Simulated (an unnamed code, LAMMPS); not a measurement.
# Amorphous SiO1.8 (101 atoms): cost and accuracy of settings

Aim: see how far forces, energy, pressure and gap of amorphous SiO1.8 (101 atoms) move when the settings change, and what each change costs. A setting counts as converged where the r.m.s. difference of forces stays under 1 % of the r.m.s. force.

Main program and level: unnamed code; Kohn-Sham DFT, PBE, PAW (set soft_2), plane waves.

Report form: the programs' logs are mostly left out.

### 1. The starting structure

The cell holds 101 atoms: 36 Si and 65 O. Cell: a = 11.593 Å, b = 11.593 Å, c = 11.593 Å, α = 90.0°, β = 90.0°, γ = 90.0°. 101 atoms (36 Si, 65 O) placed at random at 2.19 g/cm³, melted at 5000 K for 10 ps at fixed volume with the Tersoff Si-O potential (Munetoh et al., Comput. Mater. Sci. 39, 334 (2007)). Quenched from 5000 K to 300 K at 20 K/ps and fixed volume, annealed at 1900 K for 50 ps, held 5 ps, then minimised at fixed cell.

What the set-up can't give: The quench rate of 20 K/ps far exceeds what a furnace or splat quench reaches, so expect more defects and frozen-in strain than in a real sample. The network of bonds at the start is that of the classical potential that made the cell, and needn't be the one that DFT or experiment would give. Only the Γ point is sampled, in a cell whose shortest periodic width is 12 Å.

### 2. The classical run that made the cell

A classical potential makes the cell, at a small fraction of what the same run would cost in DFT.

This step: classical MD, Tersoff Si-O potential (Munetoh et al., Comput. Mater. Sci. 39, 334 (2007)) (LAMMPS 22 Jul 2025 - Update 4).

in.lmp

```
# melt-quench of Si36O65
units metal
atom_style atomic
boundary p p p
region box block 0 11.5928 0 11.5928 0 11.5928
create_box 2 box
mass 1 28.0850   # Si
mass 2 15.9990   # O
create_atoms 1 random 36 52745 NULL overlap 1.79 maxtry 2000
create_atoms 2 random 65 52752 NULL overlap 1.79 maxtry 2000
pair_style tersoff
pair_coeff * * SiO.tersoff Si O
neigh_modify delay 0 every 1 check yes
thermo_style custom step time temp pe press density
thermo_modify norm yes
timestep 0.001
thermo 100
min_style cg
minimize 1e-4 1e-4 200 2000
reset_timestep 0
velocity all create 5000 52746 mom yes dist gaussian
fix lim all nve/limit 0.05
fix lan all langevin 5000 5000 0.1 52747 zero yes
thermo 500
run 1000 post no
unfix lim
unfix lan
thermo 1666
fix md all nvt temp 5000 5000 0.1
run 10000 post no
unfix md
thermo 23500
fix md all nvt temp 5000 300 0.1
run 235000 post no
# [... 13 lines left out ...]
thermo 2500
fix md all nvt temp 300 300 0.1
run 5000 post no
unfix md
thermo 100
min_style cg
minimize 0 1e-3 2000 20000
write_dump all custom glass.dump id type xs ys zs modify sort id
```

On the command line:

```
$ lmp -in in.lmp -log none -nocite
```

### 3. Plane-wave single point

The first run fixes the reference, at a cutoff of 420 eV.

input.yaml

```yaml
crystal:
  lattice:
    - [11.5928, 0.0, 0.0]
    - [0.0, 11.5928, 0.0]
    - [0.0, 0.0, 11.5928]
  atoms:
    - { symbol: Si, position: [0.9481, 0.22546, 0.44427] }
    - { symbol: Si, position: [0.58813, 0.30476, 0.13126] }
    - { symbol: Si, position: [0.44659, 0.65622, 0.10294] }
    - { symbol: Si, position: [0.21702, 0.76543, 0.21107] }
    - { symbol: Si, position: [0.33739, 0.21989, 0.07371] }
    - { symbol: Si, position: [0.18027, 0.34842, 0.23494] }
    - { symbol: Si, position: [0.49413, 0.23812, 0.88752] }
    - { symbol: Si, position: [0.98622, 0.33541, 0.82434] }
    - { symbol: Si, position: [0.48883, 0.83481, 0.60662] }
    - { symbol: Si, position: [0.8015, 0.9315, 0.07973] }
    - { symbol: Si, position: [0.05518, 0.55095, 0.1504] }
    - { symbol: Si, position: [0.55302, 0.79354, 0.87075] }
    - { symbol: Si, position: [0.76381, 0.1275, 0.26478] }
    - { symbol: Si, position: [0.81329, 0.19147, 0.67505] }
    - { symbol: Si, position: [0.26069, 0.89284, 0.45241] }
    - { symbol: Si, position: [0.13474, 0.68328, 0.57127] }
    - { symbol: Si, position: [0.21071, 0.15848, 0.42668] }
    - { symbol: Si, position: [0.67483, 0.7403, 0.23302] }
    - { symbol: Si, position: [0.06811, 0.90448, 0.03691] }
    - { symbol: Si, position: [0.90897, 0.57274, 0.69302] }
    - { symbol: Si, position: [0.14256, 0.11918, 0.90342] }
    - { symbol: Si, position: [0.80221, 0.78611, 0.77263] }
    - { symbol: Si, position: [0.3722, 0.04438, 0.28329] }
    - { symbol: Si, position: [0.40515, 0.60746, 0.53211] }
    - { symbol: Si, position: [0.60305, 0.95052, 0.39006] }
    - { symbol: Si, position: [0.06366, 0.88079, 0.7728] }
    - { symbol: Si, position: [0.75022, 0.59009, 0.36031] }
    - { symbol: Si, position: [0.27337, 0.4616, 0.02417] }
    - { symbol: Si, position: [0.68062, 0.04535, 0.85982] }
    - { symbol: Si, position: [0.38581, 0.35639, 0.53191] }
    - { symbol: Si, position: [0.60852, 0.36903, 0.68388] }
    - { symbol: Si, position: [0.00981, 0.48868, 0.38882] }
    - { symbol: Si, position: [0.5016, 0.48453, 0.32168] }
    - { symbol: Si, position: [0.83761, 0.41721, 0.04814] }
    - { symbol: Si, position: [0.66005, 0.63158, 0.61471] }
    - { symbol: Si, position: [0.26724, 0.34836, 0.77885] }
    - { symbol: O, position: [0.49261, 0.84146, 0.75044] }
    - { symbol: O, position: [0.12403, 0.33464, 0.77074] }
    - { symbol: O, position: [0.08441, 0.4587, 0.26119] }
    - { symbol: O, position: [0.10812, 0.67161, 0.20749] }
    - { symbol: O, position: [0.35909, 0.87255, 0.55623] }
    - { symbol: O, position: [0.15309, 0.8705, 0.14294] }
    - { symbol: O, position: [0.2746, 0.0289, 0.39041] }
    - { symbol: O, position: [0.51019, 0.37301, 0.23191] }
    - { symbol: O, position: [0.97823, 0.3655, 0.45487] }
    - { symbol: O, position: [0.06413, 0.2374, 0.90003] }
    - { symbol: O, position: [0.60934, 0.82616, 0.32362] }
    - { symbol: O, position: [0.92001, 0.51718, 0.11095] }
    - { symbol: O, position: [0.51997, 0.69073, 0.58306] }
    - { symbol: O, position: [0.27149, 0.63144, 0.58109] }
    - { symbol: O, position: [0.48562, 0.71296, 0.97004] }
    - { symbol: O, position: [0.33432, 0.11226, 0.16628] }
    - { symbol: O, position: [0.28026, 0.44095, 0.88474] }
    - { symbol: O, position: [0.91976, 0.86764, 0.76386] }
    - { symbol: O, position: [0.17913, 0.22832, 0.30676] }
    - { symbol: O, position: [0.50516, 0.02582, 0.32076] }
    - { symbol: O, position: [0.78944, 0.66315, 0.69362] }
    - { symbol: O, position: [0.69806, 0.38685, 0.07805] }
    - { symbol: O, position: [0.08966, 0.84807, 0.90898] }
    - { symbol: O, position: [0.87264, 0.19893, 0.325] }
    - { symbol: O, position: [0.64152, 0.4991, 0.34692] }
    - { symbol: O, position: [0.26908, 0.16422, 0.95767] }
    - { symbol: O, position: [0.56984, 0.3318, 0.81451] }
    - { symbol: O, position: [0.58362, 0.67967, 0.14354] }
    - { symbol: O, position: [0.92444, 0.23194, 0.74975] }
    - { symbol: O, position: [0.15096, 0.52653, 0.04996] }
    - { symbol: O, position: [0.45873, 0.59362, 0.23773] }
    - { symbol: O, position: [0.91783, 0.45361, 0.7708] }
    - { symbol: O, position: [0.31122, 0.39044, 0.64955] }
    - { symbol: O, position: [0.65296, 0.20152, 0.20914] }
    - { symbol: O, position: [0.11713, 0.01738, 0.79869] }
    - { symbol: O, position: [0.47858, 0.25726, 0.03458] }
    - { symbol: O, position: [0.73216, 0.63716, 0.49212] }
    - { symbol: O, position: [0.69371, 0.80577, 0.86111] }
    - { symbol: O, position: [0.07374, 0.1606, 0.46575] }
    - { symbol: O, position: [0.86571, 0.17076, 0.54594] }
    - { symbol: O, position: [0.36263, 0.25172, 0.82864] }
    - { symbol: O, position: [0.90906, 0.34454, 0.94887] }
    [... 17 atom lines left out ...]
    - { symbol: O, position: [0.31775, 0.24181, 0.47754] }
    - { symbol: O, position: [0.75395, 0.08324, 0.74517] }
    - { symbol: O, position: [0.26692, 0.80524, 0.33846] }
    - { symbol: O, position: [0.09188, 0.03902, 0.00725] }
    - { symbol: O, position: [0.88376, 0.54196, 0.3403] }
    - { symbol: O, position: [0.51149, 0.32537, 0.59054] }
kpoints:
  mp_grid: { grid: [1, 1, 1] }
hamiltonian:
  xc: pbe
scf:
  occupations: { method: gaussian, width: 0.025 }
output:
  forces: true
  stress: true
  populations: true
  dos:
    method: { smearing: { sigma: 0.1 } }
    de: 0.1
    projected: { site_lists: { O: [O], Si: [Si] } }
  eigenvalues: true
  write_density: true
  write_potential: true
  volumetric_format: npy
  elf: true
```

On the command line:

```
$ dft run input.yaml --threads 4 --pin off --max-ram 8192MiB --backend cpu --events-out ev --progress --plain --runs-dir out
```

Run time: 30 s. Hardware: 4 threads of Arm Neoverse V1, shared host; peak memory 1.8 GiB; 1.9 min of CPU time.

The program notes that the exchange-correlation potential is rough where the density is thin.

Numbers from this run:

- free energy: -59822.8155 eV
- free energy per atom: -592.3051 eV/atom
- SCF cycles: 15
- pressure: 0.7835 GPa
- r.m.s. force component: 1.612 eV/Å
- longest force: 7.037 eV/Å
- Fermi energy: 5.239 eV
- gap (highest filled to lowest empty level): 0.1659 eV
- spilling of the projection: 0.0144

The r.m.s. force component of 1.6 eV/Å and the pressure of 0.78 GPa set the scale for the differences below.

### 4. Support functions medium

The cell is solved in localised support functions. Besides, the program derives a nominal cutoff of 464 eV for this run, against the reference's 420.

This step: Kohn-Sham DFT, PBE, PAW (set soft_2), localised support functions (medium) (unnamed code).

input.yaml, the sections that differ from step 3:

```yaml
scf:
  occupations: { method: gaussian, width: 0.025 }
  eigensolver: { kind: { support_functions: { accuracy: medium } } }
  max_iter: 150
output:
  forces: true
  stress: true
  populations: true
  dos:
    method: { smearing: { sigma: 0.1 } }
    de: 0.1
    projected: { site_lists: { O: [O], Si: [Si] } }
  eigenvalues: true
# crystal, kpoints, hamiltonian: as in step 3
```

Run time: 3.7 min. Hardware: 4 threads; peak memory 4.1 GiB.

The program notes that the band table was not solved further than the SCF left it and it switched symmetry off.

Keys that differ from the reference: support_functions.accuracy = "medium" and scf.max_iter = 150.

Forces differ from the reference by 0.65 meV/Å r.m.s., 0.040 % of their size, well within a tolerance of 1 %; the energy by -4.7 meV/atom. It took 3.7 min and 16 cycles; the reference's time can't be set against it, since the two runs asked for unlike analyses. The two runs also began from different starting densities, which bears on cycles and time.

### 5. Functional BLYP

BLYP pairs Becke exchange with LYP correlation, a common choice for molecules and liquids; it tends to underbind solids.

This step: Kohn-Sham DFT, BLYP, PAW (set soft_2), plane waves (unnamed code).

Edit input.yaml of step 4 so:

```diff
@@ -10,7 +10,5 @@
 hamiltonian:
-  xc: pbe
+  xc: blyp
 scf:
   occupations: { method: gaussian, width: 0.025 }
-  eigensolver: { kind: { support_functions: { accuracy: medium } } }
-  max_iter: 150
 output:
```

Elapsed: 27 s, on 4 threads; peak memory 1.8 GiB.

Forces differ from the reference by 59 meV/Å r.m.s., 3.7 % of their size; the pressure by +1.6 GPa and the gap by +0.0083 eV.

### 6. RPW86 exchange with PBE correlation+rVV10

The model changes to rPW86 exchange with PBE correlation+rVV10: the semilocal functional is swapped along with the treatment of dispersion, so the differences belong to both.

This step: Kohn-Sham DFT, rPW86 exchange with PBE correlation+rVV10, PAW (set soft_2), plane waves (unnamed code).

Edit input.yaml of step 5 so:

```diff
@@ -10,3 +10,4 @@
 hamiltonian:
-  xc: blyp
+  xc: { exchange: rpw86, correlation: pbe }
+  dispersion: rvv10
 scf:
```

Run time: 45 s. Hardware: 4 threads; peak memory 2.3 GiB.

Keys that differ from the reference: hamiltonian.dispersion = "rvv10", hamiltonian.xc removed, hamiltonian.xc.correlation = "pbe" and hamiltonian.xc.exchange = "rpw86".

Forces differ from the reference by 58 meV/Å r.m.s., 3.6 % of their size; the pressure by -0.041 GPa and the gap by +0.0092 eV. It took 45 s and 15 cycles; the reference's time can't be set against it, since the two runs asked for unlike analyses.

### 7. Functional r2SCAN (500 eV)

The meta-GGA r2SCAN uses the kinetic energy density as well as the density and its gradient. Besides, the cutoff goes from 420 to 500 eV.

This step: Kohn-Sham DFT, r2SCAN, PAW (set soft_2), plane waves (unnamed code).

input.yaml, the sections that differ from step 6:

```yaml
hamiltonian:
  xc: r2scan
output:
  forces: true
  stress: true
  populations: true
  dos:
    method: { smearing: { sigma: 0.08 } }
    de: 0.1
    projected: { site_lists: { O: [O], Si: [Si] } }
  eigenvalues: true
# crystal, kpoints, scf: as in step 6
```

Elapsed: 77 s, on 4 threads; peak memory 4.2 GiB; 5 min of CPU time.

Forces differ from the reference by 172 meV/Å r.m.s., 11 % of their size; the pressure by -4.5 GPa and the gap by -0.029 eV. It took 77 s and 14 cycles; the reference's time can't be set against it, since the two runs asked for unlike analyses.

### 8. Other settings

Changed here: scf.occupations.method = "methfessel_paxton" and scf.occupations.width = 0.1.

This step: Kohn-Sham DFT, PBE, PAW (set soft_2), plane waves (unnamed code).

input.yaml, the sections that differ from step 7:

```yaml
hamiltonian:
  xc: pbe
scf:
  occupations: { method: methfessel_paxton, width: 0.1 }
output:
  forces: true
  stress: true
  populations: true
  dos:
    method: { smearing: { sigma: 0.15 } }
    de: 0.1
    projected: { site_lists: { O: [O], Si: [Si] } }
  eigenvalues: true
# crystal, kpoints: as in step 7
```

The job ended after 28 s (4 threads; peak memory 1.9 GiB).

Forces differ from the reference by 17 meV/Å r.m.s., 1.0 % of their size, over a tolerance of 1 %; the energy by +0.14 meV/atom.

### 9. All settings compared

Each row is set against the plane-wave reference (Kohn-Sham DFT, PBE, PAW (set soft_2), plane waves; r.m.s. force component 1.61 eV/Å). Energies are set beside the reference only for runs with its functional, potentials and electron count. Times are for 4 threads of Arm Neoverse V1, shared host. The reference's time includes ELF and grids, which some other runs skip.

| run | Δ force, r.m.s. (meV/Å) | share of r.m.s. force (%) | Δ energy (meV/atom) | Δ pressure (GPa) | Δ gap (eV) | cycles | time | host memory (GiB) |
| --- | --- | --- | --- | --- | --- | --- | --- | --- |
| reference | - | - | - | - | - | 15 | 30 s | 1.8 |
| support functions medium | 0.651 | 0.0404 | -4.73 | 0.0013 | -2.0e-4 | 16 | 3.7 min | 4.1 |
| functional BLYP | 59.0 | 3.66 | - | 1.57 | 0.0083 | 14 | 27 s | 1.8 |
| rPW86 exchange with PBE correlation+rVV10 | 57.8 | 3.59 | - | -0.0408 | 0.0092 | 15 | 45 s | 2.3 |
| functional r2SCAN (500 eV) | 172 | 10.7 | - | -4.49 | -0.029 | 14 | 77 s | 4.2 |
| scf.occupations.method = "methfessel_paxton" and scf.occupations.width = 0.1 | 16.8 | 1.04 | 0.136 | 0.0082 | -6.0e-4 | 17 | 28 s | 1.9 |

### 10. The reference in detail

With the settings judged, the reference run is read for its physics.

Neighbours are counted within 2.16 Å (O-Si), 2.51 Å (Si-Si).

Length of the force by element and coordination:

| element | coordination | atoms | mean length of the force (eV/Å) | spread | least | most |
| --- | --- | --- | --- | --- | --- | --- |
| O | all | 65 | 2.00 | 1.61 | 0.238 | 7.04 |
| O | 2 | 58 | 1.94 | 1.64 | 0.238 | 7.04 |
| O | 3 | 7 | 2.51 | 1.28 | 0.871 | 4.19 |
| Si | all | 36 | 2.85 | 1.35 | 0.765 | 5.92 |
| Si | 3 | 8 | 3.43 | 1.18 | 1.69 | 4.89 |
| Si | 4 | 25 | 2.76 | 1.40 | 0.765 | 5.92 |
| Si | 5 | 3 | 2.04 | 0.596 | 1.27 | 2.72 |

Löwdin charges by element and coordination (they lack the spilled electrons, 0.076 e an atom on average):

| element | coordination | atoms | mean charge (e) | spread | least | most |
| --- | --- | --- | --- | --- | --- | --- |
| O | all | 65 | -0.759 | 0.0265 | -0.819 | -0.705 |
| O | 2 | 58 | -0.763 | 0.0244 | -0.819 | -0.705 |
| O | 3 | 7 | -0.722 | 0.0091 | -0.739 | -0.709 |
| Si | all | 36 | 1.58 | 0.183 | 1.12 | 1.77 |
| Si | 3 | 8 | 1.32 | 0.113 | 1.12 | 1.46 |
| Si | 4 | 25 | 1.65 | 0.125 | 1.34 | 1.77 |
| Si | 5 | 3 | 1.72 | 0.0143 | 1.70 | 1.74 |

States in the cell by windows of 1 eV, zero at the Fermi level; the larger projections on atomic orbitals stand beside the total:

| from (eV) | to (eV) | total | O p | Si p | Si s |
| --- | --- | --- | --- | --- | --- |
| -14 | -13 | 12.9 | 8.4 | 0.7 | 3.3 |
| -13 | -12 | 18.0 | 12.0 | 1.2 | 4.0 |
| -12 | -11 | 23.1 | 16.2 | 2.5 | 3.5 |
| -11 | -10 | 28.4 | 21.1 | 4.4 | 2.0 |
| -10 | -9 | 35.4 | 27.5 | 6.4 | 0.7 |
| -9 | -8 | 32.5 | 26.3 | 5.0 | 0.4 |
| -8 | -7 | 30.1 | 24.7 | 3.7 | 0.2 |
| -7 | -6 | 66.6 | 59.0 | 4.6 | 0.3 |
| -6 | -5 | 65.0 | 60.1 | 2.7 | 0.2 |
| -5 | -4 | 42.4 | 39.6 | 1.5 | 0.2 |
| -4 | -3 | 25.0 | 22.6 | 1.1 | 0.5 |
| -3 | -2 | 7.3 | 6.8 | 0.2 | 0.1 |
| -2 | -1 | 9.3 | 5.4 | 0.9 | 1.9 |
| -1 | 0 | 8.5 | 1.5 | 2.0 | 3.3 |
| 0 | 1 | 16.7 | 3.0 | 8.1 | 3.4 |
| 1 | 2 | 13.0 | 2.0 | 6.4 | 2.5 |
| 2 | 3 | 22.9 | 2.9 | 9.8 | 4.8 |
| 3 | 4 | 27.7 | 3.4 | 12.9 | 3.6 |
| 4 | 5 | 40.0 | 4.4 | 18.3 | 3.9 |

Between -26 and -14 eV lie 130 more states.

The levels nearest the highest filled one (over half full), pooled over k-points and spins:

| level less the highest filled one (eV) | occupation |
| --- | --- |
| -1.11 | 2 |
| -1.02 | 2 |
| -0.723 | 2 |
| -0.352 | 2 |
| -0.179 | 2 |
| 0 | 2 |
| 0.166 | 0 |
| 0.255 | 0 |
| 0.427 | 0 |
| 0.462 | 0 |
| 0.592 | 0 |
| 0.718 | 0 |

Electrostatic potential energy in the bc plane at fractional x = 0.264, with atoms of Si and O within 0.2 Å of it. With pseudopotentials it is smooth inside the atoms' cores, unlike the true potential.

Values in eV, 13 rows by 16 columns, each cell a mean:
```
  8   3 -35 -17   6   5  -7 -24  -3   7   9  10  10  10   9   9
  8   6   1   5   4  -2 -21 -32   6   9   9  10  10  10  10   9
  9   8   7   6 -11 -40 -27   1   9   9  10  10  10  10  10  10
  9   9   8   6  -4 -24 -15   5   9   9  10  10  10  10  10  10
  9   9   8   8   7   1 -12   7   9   3  -5   8   9  10  10   9
  7   7   7   7   7   6   5   8   8 -14 -33   3   8   6   4   5
  3   1  -7  -8  -2   5   5   7   8   7   5   8   6 -15 -34 -13
-34 -17 -27 -12   3   7   7   8   8   8   9   9   1 -21 -34 -19
-17  -5  -2   2   6   6   7   8   8   9   8   6 -26 -30   1   1
  4   4   6   6   3  -2   3   7   8   8   6  -5 -20  -5   7   7
  8   5   5   4   1 -11  -1   5   7   8   6 -10 -26  -3   7   9
  9   7   2  -8 -10 -40 -19 -12  -1   7   8   4   3   7   9  10
  9   8  -5  -8  -1  -3 -22 -42 -21   5   9   9  10  10   9   9
```
Columns run along b (11.6 Å; values clipped at the 3rd and 97th percentile), rows up along c (11.6 Å). Atoms in or near the plane, at fractional coordinates: Si at (0.89, 0.45), Si at (0.46, 0.02), Si at (0.35, 0.78), O at (0.03, 0.39), O at (0.63, 0.58), O at (0.44, 0.88), O at (0.16, 0.96), O at (0.34, 0.11), O at (0.81, 0.34).

Valence density in the bc plane at fractional x = 0.264, with atoms of Si and O within 0.2 Å of it. It is the smooth field of the valence electrons, not physical close to the nuclei.

Ten steps, logarithmic in the rise over the least value, from '0' (0.0 e/Å³) to '9' (6.3 e/Å³), each cell a mean:
```
012589974211345543210000000000000
012589863112468763100000000000000
001345532223589974100000000000000
000112223333578853100000000000000
000000123332345421000000000000000
000000012322233210000000000000000
000000001234543200000000000000000
000000000135675310112221000000000
000000000135776311246653100111000
000000001123554211479985211122110
100011233222221101469974212233321
211223456532110001245543122344332
444334577532100000112211123332234
887543555421000000000000134442346
998643333211000000000001367764357
786433333211111000000002589974335
443222333322222100000012478863222
222222233233332100000012355542111
122332212233332100000123333321111
123443222356542110000134554321100
013443323589863211100135654321100
001233334689964333211124443211000
001234433466654233321011221000000
001367653223333223210000000000000
```
Columns run along b (11.6 Å), rows up along c (11.6 Å). Atoms in or near the plane, at fractional coordinates: Si at (0.89, 0.45), Si at (0.46, 0.02), Si at (0.35, 0.78), O at (0.03, 0.39), O at (0.63, 0.58), O at (0.44, 0.88), O at (0.16, 0.96), O at (0.34, 0.11), O at (0.81, 0.34).

Mean Löwdin charges: O -0.76, Si +1.58 e (they miss 1.4 % of the electrons, so they add up to more than the cell's charge). Just under the Fermi level the largest share is Si s (39 % of the projected weight), just over it Si p (64 % of the projected weight).

(Part 1 of 2 ends here.)

[Logs are printed without paths, hosts, clocks, repeated set-up lines and the standing remarks that a program may print on its own settings, such as how far it seeks lower states.]

[Hosts, paths, dates, database ids (printed as entryN), source tags and the programs' standing remarks are cut or masked in the printed files.]
